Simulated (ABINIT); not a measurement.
# A GW chain in ABINIT: GaP (P6_3mc)

Wanted: ground state, empty states, screening and self-energy for GaP (P6_3mc).

Main program and level: ABINIT 10.8.3; LDA and many-body steps on it, plane waves.

### 1. Set-up

Symmetry: P6_3mc, No. 186, hexagonal system. The conventional cell has a = 3.842 Å, b = 3.842 Å, c = 6.333 Å, α = 90.00°, β = 90.00°, γ = 120.00°. Nearest to Ga lie 4 P at 2.36 to 2.37 Å. Nearest to P lie 4 Ga at 2.36 to 2.37 Å. Farther neighbours are not listed.

The cell and positions are those that the Materials Project relaxed with its own functionals (PBE, PBE+U or r2SCAN), kept fixed. This is not the form that GaP usually takes at ambient conditions.

### 2. Ground state

This step: ABINIT 10.8.3; DFT, LDA, plane waves, norm-conserving pseudopotentials.

The ground-state density comes first.

The input, run.abi:

```
acell 3*1.0 Angstrom
rprim 
  3.841718884622 -0.000000000005 0.000000000000
  -1.920859442307 3.327026148284 0.000000000000
  0.000000000000 0.000000000000 6.332932730000
ntypat 2
znucl 31 15
natom 4
typat 1 1 2 2
xred 
  0.666666666667 0.333333333333 0.500054490000
  0.333333333333 0.666666666667 0.000054490000
  0.666666666667 0.333333333333 0.873945510000
  0.333333333333 0.666666666667 0.373945510000
pp_dirpath "pseudos"
pseudos "Ga.upf, P.upf"
ecut 45
ngkpt 6 6 4
nshiftk 1
shiftk 0 0 0
kptopt 1
chksymbreak 0
nband 32
occopt 1
tolvrs 1e-10
nstep 60
prtwf 0
optforces 0
optstress 0
indata_prefix "in"
outdata_prefix "out"
tmpdata_prefix "tmp"
```

Command:

```bash
$ OMP_NUM_THREADS=1 mpirun -n 4 abinit run.abi > log
```

Numbers of over 12 decimals in the logs are rounded to 6 here.

The log of the run:

```text
.Version 10.8.3 of ABINIT. v10.8.2 released Aug 2026.

 Symmetries : space group P6_3 m c (#186); Bravais hP (primitive hexag.)
================================================================================
 Values of the parameters that define the memory need of the present run
     intxc =       0    ionmov =       0      iscf =       7    lmnmax =       6
     lnmax =       6     mgfft =      75  mpssoang =       3    mqgrid =    3614
     natom =       4  nloc_mem =       1    nspden =       1   nspinor =       1
    nsppol =       1      nsym =      12    n1xccc =    2501    ntypat =       2
    occopt =       1   xclevel =       1
-    mband =          32        mffmem =           1         mkmem =           6
       mpw =        7904          nfft =      151875          nkpt =          21
================================================================================
  Rough estimation (10% accuracy) of disk space for files :
================================================================================

--------------------------------------------------------------------------------
------------- Echo of variables that govern the present computation ------------
--------------------------------------------------------------------------------
 -outvars: echo values of preprocessed input variables --------
            acell      1.8897261259E+00  1.8897261259E+00  1.8897261259E+00 Bohr

      chksymbreak           0
             ecut      4.50000000E+01 Hartree
-          fftalg         312

              ixc       -1012
              kpt      0.00000000E+00  0.00000000E+00  0.00000000E+00
                       1.66666667E-01  0.00000000E+00  0.00000000E+00
                       3.33333333E-01  0.00000000E+00  0.00000000E+00
                       5.00000000E-01  0.00000000E+00  0.00000000E+00
                       1.66666667E-01  1.66666667E-01  0.00000000E+00
                       3.33333333E-01  1.66666667E-01  0.00000000E+00
                       3.33333333E-01  3.33333333E-01  0.00000000E+00
                       0.00000000E+00  0.00000000E+00  2.50000000E-01
                       1.66666667E-01  0.00000000E+00  2.50000000E-01
   [... 10 further rows ...]
                       3.33333333E-01  1.66666667E-01  5.00000000E-01
                       3.33333333E-01  3.33333333E-01  5.00000000E-01
         kptrlatt        6    0    0      0    6    0      0    0    4
          kptrlen      4.35587793E+01
P           mkmem           6
            natom           4
            nband          32
            ngfft          45      45      75
             nkpt          21
            nstep          60
             nsym          12
           ntypat           2
              occ      2.000000  2.000000  2.000000  2.000000  2.000000  2.000000
                       2.000000  2.000000  2.000000  2.000000  2.000000  2.000000
                       2.000000  2.000000  2.000000  2.000000  2.000000  2.000000
                       2.000000  2.000000  2.000000  2.000000  2.000000  2.000000
                       2.000000  2.000000  0.000000  0.000000  0.000000  0.000000
                       0.000000  0.000000
        optforces           0
        optstress           0
            prtwf           0
            rprim      3.8417188846E+00 -5.0000000000E-12  0.0000000000E+00
[...]
spgroup         186

           tolvrs      1.00000000E-10

             xred      6.6666666667E-01  3.3333333333E-01  5.0005449000E-01
[...]
znucl       31.00000   15.00000

================================================================================

 chkinp: Checking input parameters for consistency.

================================================================================
== DATASET  1 ==================================================================
-   mpi_nproc: 4, omp_nthreads: 1 (-1 if OMP is not activated)

--- !DatasetInfo
iteration_state: {dtset: 1, }
dimensions: {natom: 4, nkpt: 21, mband: 32, nsppol: 1, nspinor: 1, nspden: 1, mpw: 7904, }
cutoff_energies: {ecut:  45.0, pawecutdg:  -1.0, }
electrons: {nelect:   5.20000000E+01, charge:   0.00000000E+00, occopt:   1.00000000E+00, tsmear:   1.00000000E-02, }

 Real(R)+Recip(G) space primitive vectors, cartesian coordinates (Bohr,Bohr^-1):
 R(1)=  7.2597965  0.0000000  0.0000000  G(1)=  0.1377449  0.0795271  0.0000000
 R(2)= -3.6298983  6.2871682  0.0000000  G(2)=  0.0000000  0.1590541  0.0000000
 R(3)=  0.0000000  0.0000000 11.9675084  G(3)=  0.0000000  0.0000000  0.0835596
 Unit cell volume ucvol=  5.4623972E+02 bohr^3
 Angles (23,13,12)=  9.00000000E+01  9.00000000E+01  1.20000000E+02 degrees

 getcut: wavevector=  0.0000  0.0000  0.0000  ngfft=  45  45  75
         ecut(hartree)=     45.000   => boxcut(ratio)=   2.00704

--- Pseudopotential description ------------------------------------------------
- Ga Generated using ONCVPSP code by D. R. Hamann
- 31.00000  21.00000  180309                  znucl, zion, pspdat
12 -1012 2 -1 1858                            pspcod,pspxc,lmax,lloc,mmax
     nproj     2     2     2
  pspatm : epsatm=   21.89818218
         --- l  ekb(1:nproj) -->
[...]
pspatm: atomic psp has been read  and splines computed

- P Generated using ONCVPSP code by D. R. Hamann
- 15.00000   5.00000  180309                  znucl, zion, pspdat
12 -1012 2 -1 1298                            pspcod,pspxc,lmax,lloc,mmax
     nproj     2     2     2
  pspatm : epsatm=    7.03163270
         --- l  ekb(1:nproj) -->
[...]
pspatm: atomic psp has been read  and splines computed

   3.00870075E+03                                ecore*ucvol(ha*bohr**3)
--------------------------------------------------------------------------------

_setup2: Arith. and geom. avg. npw (full set) are    7874.757    7874.740

================================================================================

--- !BeginCycle
iteration_state: {dtset: 1, }
solver: {iscf: 7, nstep: 60, nline: 4, wfoptalg: 0, }
tolerances: {tolvrs: 1.00E-10, }

     iter   Etot(hartree)      deltaE(h)  residm     vres2
 ETOT  1  -501.29421013570    -5.013E+02 6.748E-01 1.281E+04
 ETOT  2  -505.56820962646    -4.274E+00 7.053E-02 2.477E+04
 ETOT  3  -509.25864569667    -3.690E+00 4.627E-02 3.664E+03
 ETOT  4  -509.58907153289    -3.304E-01 5.324E-02 1.650E+03
 ETOT  5  -509.80010831661    -2.110E-01 3.236E-03 3.095E+02
 ETOT  6  -509.80900942393    -8.901E-03 2.726E-03 2.330E+02
 ETOT  7  -509.84702490512    -3.802E-02 1.072E-03 2.797E+00
 ETOT  8  -509.84757868969    -5.538E-04 1.080E-03 1.920E-01
 ETOT  9  -509.84761038090    -3.169E-05 3.166E-04 9.978E-05
 ETOT 10  -509.84761040692    -2.602E-08 3.925E-04 2.389E-05
 ETOT 11  -509.84761041660    -9.681E-09 1.190E-04 8.848E-07
 ETOT 12  -509.84761041673    -1.322E-10 1.476E-04 5.358E-08
 ETOT 13  -509.84761041677    -3.934E-11 4.111E-05 7.605E-10
 ETOT 14  -509.84761041675     2.484E-11 4.054E-05 3.446E-11

 At SCF step   14       vres2   =  3.45E-11 < tolvrs=  1.00E-10 =>converged.

--- !ResultsGS
iteration_state: {dtset: 1, }
comment   : Summary of ground state results
lattice_vectors:
- [  7.2597965,  -0.0000000,   0.0000000, ]
- [ -3.6298983,   6.2871682,   0.0000000, ]
- [  0.0000000,   0.0000000,  11.9675084, ]
lattice_lengths: [   7.25980,    7.25980,   11.96751, ]
lattice_angles: [ 90.000,  90.000, 120.000, ] # degrees, (23, 13, 12)
lattice_volume:   5.4623972E+02
convergence: {deltae:  2.484E-11, res2:  3.446E-11, residm:  4.054E-05, diffor:  0.000E+00, }
etotal    :  -5.09847610E+02
entropy   :   0.00000000E+00
fermie    :   1.90282554E-01
cartesian_stress_tensor: null
pressure_GPa: null
xred      :
- [  6.6667E-01,   3.3333E-01,   5.0005E-01, Ga]
- [  3.3333E-01,   6.6667E-01,   5.4490E-05, Ga]
- [  6.6667E-01,   3.3333E-01,   8.7395E-01,  P]
- [  3.3333E-01,   6.6667E-01,   3.7395E-01,  P]
cartesian_forces: null
force_length_stats: {min: null, max: null, mean: null, }

 Integrated electronic density in atomic spheres:
 ------------------------------------------------
 Atom  Sphere_radius  Integrated_density
[...]
4        2.00000          2.78645267
================================================================================

 ----iterations are completed or convergence reached----

 Mean square residual over all n,k,spin=   11.272E-08; max=  40.541E-06
 reduced coordinates (array xred) for    4 atoms
       0.666666666667      0.333333333333      0.500054490000
       0.333333333333      0.666666666667      0.000054490000
       0.666666666667      0.333333333333      0.873945510000
       0.333333333333      0.666666666667      0.373945510000
 rms dE/dt=  0.0000E+00; max dE/dt=  0.0000E+00; dE/dt below (all hartree)
    1       0.000000000000      0.000000000000      0.000000000000
    2       0.000000000000      0.000000000000      0.000000000000
    3       0.000000000000      0.000000000000      0.000000000000
    4       0.000000000000      0.000000000000      0.000000000000

 cartesian coordinates (angstrom) at end:
    1      1.920859     1.109009     3.166811
    2      2.67e-12     2.218017     0.000345082
    3      1.920859     1.109009     5.534638
    4      2.67e-12     2.218017     2.368172
 length scales=  1.889726125908  1.889726125908  1.889726125908 bohr
              =  1.000000000000  1.000000000000  1.000000000000 angstroms
 prteigrs : about to open file out_EIG
 Fermi (or HOMO) energy (hartree) =   0.19028   Average Vxc (hartree)=  -0.37344
 Eigenvalues (hartree) for nkpt=  21  k points:
 kpt#   1, nband= 32, wtk=  0.00694, kpt=  0.0000  0.0000  0.0000 (reduced coord)
  -5.06017   -5.06017   -3.26492   -3.26488   -3.26479   -3.26479   -3.26477   -3.26477
  -0.35645   -0.35352   -0.35338   -0.35338   -0.35287   -0.35287   -0.35042   -0.35042
  -0.34976   -0.34976   -0.27408   -0.19806   -0.06094    0.14412    0.14412    0.18338
   0.19028    0.19028    0.23396    0.24928    0.32060    0.32060    0.33439    0.39004
 prteigrs : prtvol=0 or 1, do not print more k-points.

--- !EnergyTerms
iteration_state     : {dtset: 1, }
comment             : Components of total free energy in Hartree
kinetic             :  2.45123001443487E+02
hartree             :  2.32353667392515E+02
xc                  : -5.46010186013996E+01
Ewald energy        : -2.23644656091344E+02
psp_core            :  5.50802268582141E+00
local_psp           : -5.98205716982539E+02
non_local_psp       : -1.16380910263286E+02
total_energy        : -5.09847610416746E+02
total_energy_eV     : -1.38736602536405E+04
band_energy         : -6.65046193217248E+01

== END DATASET(S) ==============================================================
================================================================================

 -outvars: echo values of variables after computation  --------
           etotal     -5.0984761042E+02
            nband          32
             nkpt          21
          spgroup         186
 [... the other variables as echoed above ...]

 Calculation completed.
```

The job ended after 79 s (4 MPI ranks of Intel Xeon Platinum 8488C (Sapphire Rapids), shared host; peak memory 0.48 GiB).

This step gave:

```
total energy               : -13873.6603 eV
gap                        : 1.189 eV
k of the valence top       : 0, 0, 0
k of the conduction bottom : 0, 0, 0
least direct gap           : 1.189 eV
```

The gap is direct, at Γ.

(Continued in part 2 of 3.)

[Paths, hosts, dates, memory and timing lines, banners, echoed tables and standing remarks are left out of the program output.]

[Logs are printed without paths, hosts, clocks, repeated set-up lines and the standing remarks that a program may print on its own settings, such as how far it seeks lower states.]

[Runs of the session that timed out or met a known fault of the program may be left out.]

[Hosts, paths, dates, database ids (printed as entryN), source tags and the programs' standing remarks are cut or masked in the printed files.]

[G0W0 gaps are taken among the corrected bands and points alone; a level outside them can change the order at an edge.]

[Where the unnamed code stands beside ABINIT at settings called matched, ABINIT's density can come from a denser mesh and the files from another edition; pairs whose starting gaps differed by over 0.03 eV were left out, so agreement reads better than it is.]
